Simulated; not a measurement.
# Collinear magnetic orders of ErAg, part 2 of 2

Aim: find out whether ErAg carries moments, and which collinear order costs least.

Plane-wave spin-polarised DFT; first run at LDA with U = 6 eV on Er f; each input names its own settings.

So far, largest site moment (μB): step 2 (start 1: ferro +) 2.81; step 3 (run 2 (antiferro q=(1/2,1/2,1/2) +−)) 2.82.

In doubt: warnings of the run leave room for a lower electronic state (step 4), so energies may not be the lowest and differences between runs may mislead; a part-filled 4f shell, where there is one, can sit in one of many states (steps 4, 5), so energies may not be the lowest and differences between runs may mislead; couplings from runs with rigid moments are approximate, which bears on exchange couplings and what follows from them; derivatives with an open 4f shell can jump between states (in some of the runs), which bears on exchange couplings and what follows from them.

## Step 4: Order 3, typed as antiferro q=(0,0,1/2) +−

Level of this step: LDA with U = 6 eV on Er f; plane-wave spin-polarised DFT, collinear, default PAW files, self-consistent single point.

A self-consistent run from these starting moments shows which magnetic state they lead to.

The cell is doubled to 4 atoms to hold this order.

This run holds the same structure in another cell (a 7.148 → 3.574 Å, b 5.054 → 3.574 Å, c 5.054 → 7.148 Å, α 60.0 → 90.0°, β 45.0 → 90.0°, γ 45.0 → 90.0°).

Contents of input.yaml:

```yaml
crystal:
  lattice:
    - [3.574, 0.0, 0.0]
    - [0.0, 3.574, 0.0]
    - [0.0, 0.0, 7.148]
  atoms:
    - { symbol: Er, position: [0.5, 0.5, 0.25], spin: 3.0 }
    - { symbol: Er, position: [0.5, 0.5, 0.75], spin: -3.0 }
    - { symbol: Ag, position: [0.0, 0.0, 0.0] }
    - { symbol: Ag, position: [0.0, 0.0, 0.5] }
magnetization:
  spin_polarized: true
kpoints:
  mp_grid: { grid: [12, 12, 6] }
hamiltonian:
  xc: lda
  hubbard: { sites: [{ species: Er, l: f, u_eff: 6.0 }] }
scf:
  occupations: { method: fermi_dirac, width: 0.15 }
  lower_state_search: "off"
checkpoint:
  write: ground.run
  compress: false
  write_wavefunctions: false
  write_every: 100000
```

Launch:

```sh
$ dft run input.yaml --threads 2 --pin off --max-ram 5120MiB --backend cpu --events-out ev --progress --plain --runs-dir out
```

Numbers of over 12 decimals in the logs are rounded to 6 here.

The log of the run:

```text
[...]
Crystal: 4 atoms, lattice volume = 91.305 Å³
Basis set: ecut = 420 eV, 1779 PW (Γ)
Bands: 53, of which v1, the nominal top of the filled ones, is band 41 counted from 1 (40 counted from 0)
Symmetry: 16 space group operations
[...]
k-points: 112 of 864
[...]
Starting moments: Σ|m| = 6 μB on 2 of 4 sites
[...]
k-point 1 ↑: bands = [... 37 lower, 10.5800, 11.1102, 13.4906, 15.4982, 15.5167, 15.5167, 15.6408, 16.0529, ... 9 higher]
  k-point 2 ↑: bands = [... 37 lower, 10.4383, 10.5463, 14.5415, 15.4958, 15.5160, 15.5160, 15.7117, 15.9310, ... 9 higher]
  k-point 111 ↓: bands = [... 37 lower, 13.1424, 13.2289, 14.5149, 14.5149, 14.6223, 14.6223, 15.5608, 15.5765, ... 9 higher]
Occupation matrices written to <dir>
[key lines of the parts left out:]
SCF converged after 28 iterations (26 of them on 53 bands)
Magnetization: 0.0000 μB (41.0000 up, 41.0000 down)
Free energy (F): -38640.610267 eV
Fermi energy:    15.127103 eV
```

It took 45 s on 2 threads of Arm Neoverse V2, shared host; peak memory 1 GiB.

Site moment by atom:

```tsv
atom	site moment (μB)
Er1	2.82
Er2	-2.82
Ag3	0.00
Ag4	0.00
```

The run ends antiferromagnetic, with moments up to 2.82 μB, 0.0862 meV an atom below the first run in free energy.

## Step 5: Run 4 (antiferro q=(0,1/2,1/2) +−)

The density is converged from the given moments; the state reached depends on that start.

The cell is doubled to 4 atoms to hold this order.

This run holds the same structure in another cell (b 3.574 → 7.148 Å, c 7.148 → 5.054 Å, α 90.0 → 45.0°).

input.yaml, the sections that differ from step 4:

```yaml
crystal:
  lattice:
    - [3.574, 0.0, 0.0]
    - [0.0, 7.148, 0.0]
    - [0.0, 3.574, 3.574]
  atoms:
    - { symbol: Er, position: [0.5, 0.0, 0.5], spin: 3.0 }
    - { symbol: Er, position: [0.5, 0.5, 0.5], spin: -3.0 }
    - { symbol: Ag, position: [0.0, 0.0, 0.0] }
    - { symbol: Ag, position: [0.0, 0.5, 0.0] }
kpoints:
  mp_grid: { grid: [12, 6, 12] }
# magnetization, hamiltonian, scf, checkpoint: as in step 4
```

The log of the run:

```text
[...]
Crystal: 4 atoms, lattice volume = 91.305 Å³
Basis set: ecut = 420 eV, 1783 PW (Γ)
Bands: 53, of which v1, the nominal top of the filled ones, is band 41 counted from 1 (40 counted from 0)
Symmetry: 16 space group operations
[...]
k-points: 112 of 864
[...]
Starting moments: Σ|m| = 6 μB on 2 of 4 sites
[...]
k-point 1 ↑: bands = [... 37 lower, 10.7817, 12.8343, 15.0181, 15.3439, 15.4390, 15.9070, 16.0570, 16.0727, ... 9 higher]
  k-point 2 ↑: bands = [... 37 lower, 10.6324, 12.7226, 14.1391, 15.3696, 15.4040, 15.9464, 15.9864, 16.1527, ... 9 higher]
  k-point 111 ↓: bands = [... 37 lower, 12.7569, 12.7609, 13.8274, 13.9083, 15.3769, 15.4301, 15.4511, 15.6146, ... 9 higher]
Occupation matrices written to <dir>
[key lines of the parts left out:]
SCF converged after 27 iterations (24 of them on 53 bands)
Magnetization: 0.0000 μB (41.0000 up, 41.0000 down)
Free energy (F): -38640.635808 eV
Fermi energy:    15.105349 eV
```

The job ended after 47 s (2 threads; peak memory 1 GiB; 92 s of CPU time).

The run ends antiferromagnetic, with moments up to 2.79 μB, 6.47 meV an atom below the first run in free energy.

## Step 6: Energies of the orders

Lowest of the starts tried; no proof of the ground state. Ranking, by row:

```tsv
typed order	final state	order kept	energy over the lowest (meV an atom)	energy (meV a magnetic atom)	largest moment (μB)	net moment (μB a cell)	atoms
antiferro q=(0,1/2,1/2) +-	antiferromagnetic	yes	0	0	2.791	0	4
antiferro q=(1/2,1/2,1/2) +-	antiferromagnetic	yes	6.178	12.36	2.817	0	4
antiferro q=(0,0,1/2) +-	antiferromagnetic	yes	6.385	12.77	2.815	0	4
ferro +	ferromagnetic	yes	6.471	12.94	2.814	2.849	2
```

## Step 7: Check by the couplings

Couplings from a run on the lowest state (rigid moments), the nearest shells, then any above a tenth of the largest J:

```tsv
pair	distance (Å)	mean J (meV)	range within the shell (meV)
Er–Er	3.57	-0.133	0
Er–Er	5.05	-0.0249	0.0063
Er–Er	6.19	0.0620	0
Er–Er	7.15	0.0376	0.0097
Er–Er	7.99	0.00151	0
Er–Er	8.75	-0.00566	0
Er–Er	10.11	4.8e-4	0
Er–Er	10.72	-4.5e-4	0.0075
```

With E = −Σ J e·e over ordered pairs, summed pair by pair out to 11.30 Å, the orders cost (meV a magnetic atom):

```tsv
typed order	self-consistent	from the couplings
antiferro q=(0,1/2,1/2) +-	0.0	0.0
antiferro q=(1/2,1/2,1/2) +-	12.4	1.1
antiferro q=(0,0,1/2) +-	12.8	1.5
ferro +	12.9	1.6
```

## Step 8: Summary of results

```yaml
lowest_state_found: antiferromagnetic (typed antiferro q=(0,1/2,1/2) +−)
largest_site_moment_in_that_state: 2.79 μB
net_moment_a_cell_in_that_state: 0 μB
next_state: antiferromagnetic, 12.4 meV a magnetic atom higher
```

Of the runs that finished, the antiferromagnetic state from the start «antiferro q=(0,1/2,1/2) +−» lies lowest, with moments up to 2.79 μB, 12 meV a magnetic atom below the next, another antiferromagnetic state. The moments on Er change by no more than 1 % between the orders, so they keep their size. A coupling run on the lowest state with moments reads a negative rotation (-0.17 meV a cell at q = (-0.50, 0.00, -0.50) of its cell, a point of a coarse mesh), so another order, collinear or not, may lie lower; for orders in the ranking the self-consistent energies outweigh this reading. The couplings rank the orders as the self-consistent runs do; the largest miss is 11.3 meV, on an order at 12.9 meV.

To bear in mind: Only free energies at a smearing of 0.15 eV are compared; with states at the Fermi level the differences shift at zero width. Only 4 distinct collinear end states were compared; further patterns, canted and longer-period orders are not in the ranking. The cell is a database entry; whether it is the phase that this substance takes at low temperature was not checked, so the results belong to this structure alone. The program's own search for lower states was off in the run that this rests on. Open f shells have many stationary orbital fillings and no spin–orbit coupling acts here, so the state need not be the lowest and spin-only moments miss the orbital part.

[Logs and program files are shortened in this print: banners, set-up blocks, solver, clock and traceback lines can be left out without a mark of their own.]

[Logs are printed without paths, hosts, clocks, repeated set-up lines and the standing remarks that a program may print on its own settings, such as how far it seeks lower states.]

[Hosts, paths, dates, database ids (printed as entryN), source tags and the programs' standing remarks are cut or masked in the printed files.]

[Where a cell is said to come from a database of computed structures, the database is the Materials Project.]
